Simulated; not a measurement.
# MgS (F-43m): V_S, q = +2

Aim: the structure, spin and electronic states of V_S in MgS (F-43m) with charge +2. The model is a cell of 54 host atoms with 1 S taken out.

Main program and level: unnamed code; plane-wave PAW DFT, r2SCAN; relaxation and single points of a defect supercell at fixed charge in a uniform background.

**1. Starting point**

The cell holds 53 atoms: 27 Mg and 26 S. Cell: a = 12.014 Å, b = 12.014 Å, c = 12.014 Å, α = 60.0°, β = 60.0°, γ = 60.0°. It derives from MgS (space group F-43m). Nearest the centre at fractional (0.417, 0.417, 0.417): Mg28 at 2.45 Å, Mg32 at 2.45 Å, Mg44 at 2.45 Å, Mg27 at 2.45 Å, S24 at 4.00 Å, S16 at 4.00 Å, S10 at 4.00 Å, S12 at 4.00 Å. The cell carries charge +2.

Known beforehand: the electronic dielectric constant, 4.14, and the static one, 6.73, computed on the host (DFPT, PBEsol, on the r2SCAN cell), and a cell off the functional's own equilibrium shifts the ionic part.

The cell's shortest repeat is 12.0 Å.

**2. Geometry, r2SCAN**

Each atom starts 0.05 Å or so off its site in a random direction: a symmetric start keeps its symmetry, and would miss off-centre moves and Jahn–Teller distortions. Forces are taken at one point at (¼, ¼, ¼). The cell holds 2 electrons fewer than the neutral one, with a uniform background that keeps it neutral on the whole.

Contents of qp2.relax/input.yaml:

```yaml
crystal:
  lattice:
    - [0.0, 8.49516063, 8.49516063]
    - [8.49516063, 0.0, 8.49516063]
    - [8.49516063, 8.49516063, 0.0]
  atoms:
    - { symbol: Mg, position: [0.0, 0.0, 0.0] }
    - { symbol: S, position: [0.08333333, 0.08333333, 0.08333333] }
    - { symbol: Mg, position: [0.0, 0.0, 0.33333333] }
    - { symbol: S, position: [0.08333333, 0.08333333, 0.41666667] }
    - { symbol: Mg, position: [0.0, 0.0, 0.66666667] }
    - { symbol: S, position: [0.08333333, 0.08333333, 0.75] }
    - { symbol: Mg, position: [0.0, 0.33333333, 0.0] }
    - { symbol: S, position: [0.08333333, 0.41666667, 0.08333333] }
    - { symbol: Mg, position: [0.0, 0.33333333, 0.33333333] }
    - { symbol: S, position: [0.08333333, 0.41666667, 0.41666667] }
    - { symbol: Mg, position: [0.0, 0.33333333, 0.66666667] }
    - { symbol: S, position: [0.08333333, 0.41666667, 0.75] }
    - { symbol: Mg, position: [0.0, 0.66666667, 0.0] }
    - { symbol: S, position: [0.08333333, 0.75, 0.08333333] }
    - { symbol: Mg, position: [0.0, 0.66666667, 0.33333333] }
    - { symbol: S, position: [0.08333333, 0.75, 0.41666667] }
    - { symbol: Mg, position: [0.0, 0.66666667, 0.66666667] }
    - { symbol: S, position: [0.08333333, 0.75, 0.75] }
    - { symbol: Mg, position: [0.33333333, 0.0, 0.0] }
    - { symbol: S, position: [0.41666667, 0.08333333, 0.08333333] }
    - { symbol: Mg, position: [0.33333333, 0.0, 0.33333333] }
    - { symbol: S, position: [0.41666667, 0.08333333, 0.41666667] }
    - { symbol: Mg, position: [0.33333333, 0.0, 0.66666667] }
    - { symbol: S, position: [0.41666667, 0.08333333, 0.75] }
    - { symbol: Mg, position: [0.33333333, 0.33333333, 0.0] }
    - { symbol: S, position: [0.41666667, 0.41666667, 0.08333333] }
    - { symbol: Mg, position: [0.33333333, 0.33333333, 0.33333333] }
    - { symbol: Mg, position: [0.33333333, 0.33333333, 0.66666667] }
    - { symbol: S, position: [0.41666667, 0.41666667, 0.75] }
    - { symbol: Mg, position: [0.33333333, 0.66666667, 0.0] }
    - { symbol: S, position: [0.41666667, 0.75, 0.08333333] }
    - { symbol: Mg, position: [0.33333333, 0.66666667, 0.33333333] }
    - { symbol: S, position: [0.41666667, 0.75, 0.41666667] }
    - { symbol: Mg, position: [0.33333333, 0.66666667, 0.66666667] }
    - { symbol: S, position: [0.41666667, 0.75, 0.75] }
    - { symbol: Mg, position: [0.66666667, 0.0, 0.0] }
    - { symbol: S, position: [0.75, 0.08333333, 0.08333333] }
    - { symbol: Mg, position: [0.66666667, 0.0, 0.33333333] }
    - { symbol: S, position: [0.75, 0.08333333, 0.41666667] }
    - { symbol: Mg, position: [0.66666667, 0.0, 0.66666667] }
    - { symbol: S, position: [0.75, 0.08333333, 0.75] }
    - { symbol: Mg, position: [0.66666667, 0.33333333, 0.0] }
    - { symbol: S, position: [0.75, 0.41666667, 0.08333333] }
    - { symbol: Mg, position: [0.66666667, 0.33333333, 0.33333333] }
    - { symbol: S, position: [0.75, 0.41666667, 0.41666667] }
    - { symbol: Mg, position: [0.66666667, 0.33333333, 0.66666667] }
    - { symbol: S, position: [0.75, 0.41666667, 0.75] }
    - { symbol: Mg, position: [0.66666667, 0.66666667, 0.0] }
    - { symbol: S, position: [0.75, 0.75, 0.08333333] }
    - { symbol: Mg, position: [0.66666667, 0.66666667, 0.33333333] }
    - { symbol: S, position: [0.75, 0.75, 0.41666667] }
    - { symbol: Mg, position: [0.66666667, 0.66666667, 0.66666667] }
    - { symbol: S, position: [0.75, 0.75, 0.75] }
  host:
    repeats: [3, 3, 3]
    atoms:
      - { symbol: Mg, position: [0.0, 0.0, 0.0] }
      - { symbol: S, position: [0.25, 0.25, 0.25] }
total_charge: 2
basis:
  ecutwfc: 500
  xc_grid: 2
hamiltonian:
  xc: r2scan
  pseudopotentials: { kind: paw, paw: { folder: soft_1 } }
kpoints:
  mp_grid: { grid: [1, 1, 1], shift: [0.25, 0.25, 0.25] }
scf:
  occupations: { method: fixed }
  max_iter: 80
output:
  forces: true
  charged_corrections:
    epsilon: 4.14
    static_epsilon: 6.73
    defect_position: [0.416667, 0.416667, 0.416667]
relax:
  f_tol: 0.02
  max_steps: 80
  random_displacement: { amplitude: 0.05, seed: 4062 }
checkpoint:
  write: "../qp2.relax.run"
  compress: false
  write_wavefunctions: true
  write_every: 100000
```

On the command line:

```bash
> dft run input.yaml --threads 4 --pin off --max-ram 15073MiB --backend cpu --events-out ev --progress --plain --runs-dir out
```

Numbers of over 12 decimals in the logs are rounded to 6 here.

The log of the run:

```text
[... repeated set-up lines and file paths are left out, and long positions are rounded to six places ...]
Engine: dft, x86_64-unknown-linux-gnu
Pseudopotentials: kind: paw
Pseudopotential: Mg, paw, valence charge 10, recommended cutoff 500 eV (meta_gga), soft_1/Mg.paw
Pseudopotential: S, paw, valence charge 6, recommended cutoff 500 eV (meta_gga), soft_1/S.paw
Functional definition: r2SCAN
  parameter k0 = 0.174
  parameter k1 = 0.065
  parameter a1 = 4.9479
  exchange = r2scan_x(k0 = k0, k1 = k1, a1 = a1)
  correlation = r2scan_c
Crystal: 53 atoms, lattice volume = 1226.153 Å³
Basis set: ecut = 500 eV, 30923 PW (Γ), exchange–correlation on 180×180×180 points (8 copies of the dense FFT grid, shifted against one another)
Bands: 265, of which v1, the nominal top of the filled ones, is band 212 counted from 1 (211 counted from 0)
Symmetry: 1 space group operations
k-points: 1
Non-local potential: Mg, projectors of the file, l = 0: 3, l = 1: 2, l = 2: 1
Non-local potential: S, projectors of the file, l = 0: 2, l = 1: 2, l = 2: 1
PAW form: soft (Blöchl's): semilocal exchange-correlation on the pseudo side does not see the compensation charge
PAW frozen core: Mg, regenerated for the run's functional (the file was generated under x = pbe(κ = 0.804, μ = 0.219515), c = pbe(β = 0.066725))
PAW frozen core: S, regenerated for the run's functional (the file was generated under x = pbe(κ = 0.804, μ = 0.219515), c = pbe(β = 0.066725))
PAW one-centre angular grid: Mg, 302 points (default); XC on 224 Gauss nodes
PAW one-centre angular grid: S, 302 points (default); XC on 160 Gauss nodes
Initial density: superposition of atomic densities (chi_scale 0.1, normalization cell, long waves kept (reshape's long-wave potential 0.18 eV rms))
Initial wavefunctions: pseudopotential atomic-orbital guess
Functional: x = r2scan, c = r2scan; τ floored in thin density (d = 2e-4 eV/Å³)
SCF iter   1: F=—  HF=-75654.766493 eV  |F-HF|=—  |Δ(HF+E_count)|=         —  Δρ=4.69e-2  dr2=2.55e1  dr2_τ=3.97e-1  ethr=3.10e-3  ⟨swp⟩=6.0  Hψ=766  notcnv=0  defer=48
preconditioner: auto → Resta (q_TF=auto, 2.286 Å⁻¹)  ε∞=3.1  [insulator: Δε(μ)=2.225 eV  Ē_g=10.539 eV  n_scr=258 (ndim 8)  ℏωp=15.3 eV  f_vac=0.000  ε∞_Penn≈3.1]
SCF iter   2: F=—  HF=-75652.896930 eV  |F-HF|=—  |Δ(HF+E_count)|=    1.87e0  Δρ=2.33e-2  dr2=7.35e0  dr2_τ=1.21e-1  ethr=3.10e-3  ⟨swp⟩=3.0  Hψ=477  notcnv=0  defer=48
SCF iter   3: F=—  HF=-75654.394449 eV  |F-HF|=—  |Δ(HF+E_count)|=    1.50e0  Δρ=4.12e-3  dr2=3.13e-1  dr2_τ=5.89e-3  ethr=1.73e-3  ⟨swp⟩=5.0  Hψ=412  notcnv=0  defer=50
SCF iter   4: F=—  HF=-75654.513776 eV  |F-HF|=—  |Δ(HF+E_count)|=   1.19e-1  Δρ=9.41e-4  dr2=1.28e-2  dr2_τ=1.87e-4  ethr=7.39e-5  ⟨swp⟩=3.0  Hψ=365  notcnv=0  defer=51
SCF iter   5: F=—  HF=-75654.522139 eV  |F-HF|=—  |Δ(HF+E_count)|=   8.36e-3  Δρ=2.16e-4  dr2=1.26e-3  dr2_τ=4.24e-5  ethr=3.02e-6  ⟨swp⟩=3.0  Hψ=338  notcnv=0  defer=51
SCF iter   6: F=—  HF=-75654.522917 eV  |F-HF|=—  |Δ(HF+E_count)|=   7.78e-4  Δρ=7.17e-5  dr2=1.56e-4  dr2_τ=3.86e-6  ethr=2.97e-7  ⟨swp⟩=2.0  Hψ=456  notcnv=0  defer=51
SCF iter   7: F=—  HF=-75654.523011 eV  |F-HF|=—  |Δ(HF+E_count)|=   9.44e-5  Δρ=2.36e-5  dr2=1.60e-5  dr2_τ=4.21e-7  ethr=3.68e-8  ⟨swp⟩=2.0  Hψ=310  notcnv=0  defer=51
SCF iter   8: F=-75654.523020 eV  HF=-75654.523020 eV  |F-HF|=1.38e-7  |Δ(HF+E_count)|=   8.98e-6  Δρ=8.29e-6  dr2=2.28e-6  dr2_τ=6.24e-8  ethr=2.36e-9  ⟨swp⟩=5.0  Hψ=835  notcnv=0
SCF 1 converged in 8 iterations: F = -75654.523020 eV  dr2 = 2.28e-6
  greatest PAW one-centre occupation: 1.000 electrons in one spin orbital (limit 2), on the Mg atom at site 45 (counted from 0), in its partial waves of l = 0
relax step   1: F+E_penalty+E_count = -75654.52302014 eV  Δ(F+E_penalty+E_count) = +0.000e0 eV  max|allowed force component| = 1.591e0 eV/Å  Δτ_max = 0.0000 Å  (8 SCF iters, dr2 threshold 1.00e-5 eV, accepted)
[... the SCF cycles and remarks between the steps are left out from here to the last step ...]
relax step   2: F+E_penalty+E_count = -75656.23192075 eV  Δ(F+E_penalty+E_count) = -1.709e0 eV  max|allowed force component| = 9.071e-1 eV/Å  Δτ_max = 0.1927 Å  (6 SCF iters, dr2 threshold 1.00e-4 eV, accepted)
relax step   3: F+E_penalty+E_count = -75657.04750553 eV  Δ(F+E_penalty+E_count) = -8.156e-1 eV  max|allowed force component| = 3.403e-1 eV/Å  Δτ_max = 0.1997 Å  (7 SCF iters, dr2 threshold 5.14e-5 eV, accepted)
relax step   4: F+E_penalty+E_count = -75657.27822573 eV  Δ(F+E_penalty+E_count) = -2.307e-1 eV  max|allowed force component| = 7.222e-2 eV/Å  Δτ_max = 0.1782 Å  (7 SCF iters, dr2 threshold 1.63e-5 eV, accepted)
SCF iter   1: F=—  HF=-75657.254593 eV  |F-HF|=—  |Δ(HF+E_count)|=         —  Δρ=1.85e-3  dr2=2.44e-2  dr2_τ=4.41e-2  ethr=5.94e-5  ⟨swp⟩=5.0  Hψ=630  notcnv=0  defer=51
SCF iter   2: F=—  HF=-75657.286300 eV  |F-HF|=—  |Δ(HF+E_count)|=   3.17e-2  Δρ=9.89e-4  dr2=6.22e-3  dr2_τ=4.65e-4  ethr=5.75e-6  ⟨swp⟩=3.0  Hψ=498  notcnv=0  defer=51
SCF iter   3: F=—  HF=-75657.290025 eV  |F-HF|=—  |Δ(HF+E_count)|=   3.72e-3  Δρ=1.25e-4  dr2=2.84e-4  dr2_τ=7.44e-6  ethr=1.47e-6  ⟨swp⟩=3.0  Hψ=432  notcnv=0  defer=51
SCF iter   4: F=—  HF=-75657.290355 eV  |F-HF|=—  |Δ(HF+E_count)|=   3.31e-4  Δρ=3.30e-5  dr2=6.05e-5  dr2_τ=6.12e-7  ethr=6.70e-8  ⟨swp⟩=2.0  Hψ=430  notcnv=0  defer=51
SCF iter   5: F=—  HF=-75657.290979 eV  |F-HF|=—  |Δ(HF+E_count)|=   6.24e-4  Δρ=1.48e-5  dr2=6.21e-6  dr2_τ=1.19e-7  ethr=1.43e-8  ⟨swp⟩=2.0  Hψ=403  notcnv=0  defer=48
SCF iter   6: F=—  HF=-75657.290990 eV  |F-HF|=—  |Δ(HF+E_count)|=   1.15e-5  Δρ=4.21e-6  dr2=4.11e-7  dr2_τ=1.93e-8  ethr=1.46e-9  ⟨swp⟩=2.0  Hψ=403  notcnv=0  defer=49
SCF iter   7: F=-75657.290991 eV  HF=-75657.290991 eV  |F-HF|=5.76e-8  |Δ(HF+E_count)|=   9.02e-7  Δρ=9.70e-7  dr2=2.15e-8  dr2_τ=6.80e-10  ethr=2.36e-11  ⟨swp⟩=5.0  Hψ=853  notcnv=0
SCF 5 converged in 7 iterations: F = -75657.290991 eV  dr2 = 2.15e-8
relax step   5: F+E_penalty+E_count = -75657.29099145 eV  Δ(F+E_penalty+E_count) = -1.277e-2 eV  max|allowed force component| = 5.810e-3 eV/Å  Δτ_max = 0.0506 Å  (7 SCF iters, accepted)
NSCF: frozen V_eff on 1 k-points
the band table was solved once a step of the walk had ended and its energy, with any forces and stress, was formed, with the checks that follow a solve (1265 applications of the Hamiltonian). They found nothing against the state; [...]
iter 1 solved again at ethr=5.01e-12 eV; its pass at ethr=3.10e-3 eV (dr2=2.13e-8 eV) is discarded
SCF iter   1: F=—  HF=-75657.290991 eV  |F-HF|=—  |Δ(HF+E_count)|=         —  Δρ=9.70e-7  dr2=2.15e-8  dr2_τ=6.76e-10  ethr=5.01e-12  ⟨swp⟩=1.0  Hψ=736  notcnv=0
SCF iter   2: F=-75657.290991 eV  HF=-75657.290991 eV  |F-HF|=3.09e-8  |Δ(HF+E_count)|=   3.25e-8  Δρ=6.08e-7  dr2=8.89e-9  dr2_τ=5.95e-11  ethr=5.01e-12  ⟨swp⟩=3.0  Hψ=566  notcnv=0
SCF 6 converged in 2 iterations: F = -75657.290991 eV  dr2 = 8.89e-9
NSCF: frozen V_eff on 1 k-points
the band table was solved once a step of the walk had ended and its energy, with any forces and stress, was formed, with the checks that follow a solve (895 applications of the Hamiltonian). They found nothing against the state; [...]
SCF converged after 2 iterations
Free energy (F): -75657.290991 eV
Harris-Foulkes:  -75657.290991 eV  (|F-HF|=3.09e-8)
Internal energy: -75657.290991 eV  (E = F + TS)
E sigma→0 (E₀):  -75657.290991 eV
Fermi energy:    2.705532 eV
--- Per-component energies (eV) ---
  E_band       = -10514.928661
  E_kinetic    = 4653.147656
  E_local      = -54677.531091  (includes V_loc(G=0)·N_el)
  E_nonlocal   = 6155.170111
  E_hartree    = 19173.960575
  E_xc         = -2872.968180
  E_vxc        = -3306.589576  (∫ρ·V_xc dr)
  E_paw        = -24276.027327  (= ΣΔE_a)
  E_vpaw       = -1860.212337  (= ΣTr[D̂ρ^β])
  E_aug_tail   = -0.000549  (compensation charges beyond the density's cutoff)
  E_vtau       = 173.165195  (kinetic-family band-sum trace: ∫τ·v_τ [+ j·A + Jᵃ·Aᵃ] dr)
  E_ewald      = -23809.480635
  E_core_change = -3.561552  (= ΣΔE_core)
  E_smearing   = -0.000000  (= −TS)
  E_closure    = -0.000000  (closes the sum)
  E_deformation_potential = 20.512168  (in the stress; not in F)
  Σ components = -75657.290991   (vs F -75657.290991, Δ=0.00e0)
--- Forces (eV/Å), atoms counted from 1 ---
  atom   1  Mg    -0.00153583    -0.00236312     0.00074627
  atom   2  S      0.00198644     0.00110074     0.00254234
  [... 7 atoms left out ...]
  atom  10  S      0.00081246    -0.00121090    -0.00142559
  [... 1 atom left out ...]
  atom  12  S      0.00286002    -0.00179451    -0.00229143
  [... 3 atoms left out ...]
  atom  16  S     -0.00157809    -0.00083016     0.00072497
  [... 7 atoms left out ...]
  atom  24  S      0.00031431     0.00021099    -0.00301494
  [... 2 atoms left out ...]
  atom  27  Mg    -0.00573151    -0.00399217    -0.00519801
  atom  28  Mg     0.00500520     0.00581312    -0.00433294
  atom  29  S      0.00068883     0.00086099     0.00035921
  [... 1 atom left out ...]
  atom  31  S      0.00035472    -0.00029747     0.00074790
  atom  32  Mg     0.00242166    -0.00272738     0.00183804
  [... 11 atoms left out ...]
  atom  44  Mg    -0.00380429     0.00287765     0.00516607
  [... 9 atoms left out ...]
  max |Σ_I F_I| component: 4.60e-3 eV/Å
--- Charged-cell corrections in eV (Makov–Payne, q = +2.000 e, ε = 6.730) ---
  F (periodic)     = -75657.290991  (uncorrected; the corrections below are reported, never added to it)
  E_corr1          = +1.154759  (monopole, q²α_M/2εL)
  F Makov-Payne    = -75656.136232  (F + E_corr1; no measured alignment; for a localised charge, not one spread in a band: unchecked)
  no potential alignment in this run, which stands beside a crystal: run the host's input off dft write-host-input, and read the two finished runs by dft place-levels (neither reads a slab, a wire or a sheet, whose cell leaves a vacuum)
--- Band table (eV) ---
  k-point 0: bands = ["-74.3706", "-74.3630", "-74.3623", "-74.3623", [... 257 left out ...] "10.8374", "10.8898", "11.0063", "11.0067"]
--- Relaxed structure (5 steps of the walk, 5 accepted, 0 SCFs on fresh bases) ---
  F+E_penalty+E_count = -75657.29099145 eV   max|allowed force component| = 5.810e-3 eV/Å
  atoms:
    - { symbol: Mg, position: [-0.000754, -0.000498, 0.000358] }
    - { symbol: S, position: [0.083199, 0.083349, 0.084274] }
    [... 7 atoms left out ...]
    - { symbol: S, position: [0.080122, 0.418678, 0.419290] }
    [... 1 atom left out ...]
    - { symbol: S, position: [0.080071, 0.418559, 0.749099] }
    [... 3 atoms left out ...]
    - { symbol: S, position: [0.079872, 0.748514, 0.419307] }
    [... 7 atoms left out ...]
    - { symbol: S, position: [0.418434, 0.080229, 0.748969] }
    [... 2 atoms left out ...]
    - { symbol: Mg, position: [0.313626, 0.313873, 0.314415] }
    - { symbol: Mg, position: [0.313967, 0.314108, 0.724244] }
    - { symbol: S, position: [0.418547, 0.418752, 0.749133] }
    [... 1 atom left out ...]
    - { symbol: S, position: [0.418419, 0.748427, 0.080750] }
    - { symbol: Mg, position: [0.313693, 0.724117, 0.314535] }
    [... 11 atoms left out ...]
    - { symbol: Mg, position: [0.723568, 0.314195, 0.314722] }
    [... 9 atoms left out ...]
```

It took 2.8 min on 4 threads of Intel Xeon Platinum 8259CL at 2.50GHz (Skylake/Cascade Lake), shared host; peak memory 2.9 GiB; 10 min of CPU time.

Relaxation path:

```csv
step,energy less that of the first step (eV),largest force component (eV/Å)
1,0.0000,1.5906
2,-1.7089,0.9071
3,-2.5245,0.3403
4,-2.7552,0.0722
5,-2.7680,0.0058
```

The atoms that moved most (Å, from the sites as typed, ahead of the random displacement, the mean shift of all atoms taken out):

```csv
atom,dx,dy,dz,length
Mg27,-0.328,-0.328,-0.327,0.568
Mg32,0.326,-0.327,0.327,0.565
Mg44,-0.323,0.325,0.326,0.563
Mg28,0.324,0.325,-0.322,0.560
Mg50,-0.004,-0.005,0.049,0.049
Mg15,-0.005,-0.049,0.004,0.049
Mg42,-0.049,0.005,-0.006,0.049
Mg30,0.003,-0.049,-0.006,0.049
```

The largest force component ends at 0.0058 eV/Å, within the tolerance of 0.02 eV/Å. The energy fell by 2.77 eV, counted from the randomly displaced start.

The atoms nearest to the centre after the run:

```csv
atom,distance (Å)
Mg44,3.011
Mg32,3.016
Mg28,3.017
Mg27,3.022
S43,4.009
S39,4.011
S31,4.011
S26,4.013
S45,4.014
S33,4.015
S22,4.016
S10,4.016
S16,4.017
S24,4.017
S29,4.018
S12,4.019
```

(Continued in part 2 of 2.)

[Logs are printed without paths, hosts, clocks, repeated set-up lines and the standing remarks that a program may print on its own settings, such as how far it seeks lower states.]

[Hosts, paths, dates, database ids (printed as entryN), source tags and the programs' standing remarks are cut or masked in the printed files.]

[A defect's name tells the site on which it was built; relaxed atoms can leave that site.]

[For some hosts the program warned that the k-mesh of the response run may be too coarse for force constants and the static dielectric constant; such warnings are not shown here.]
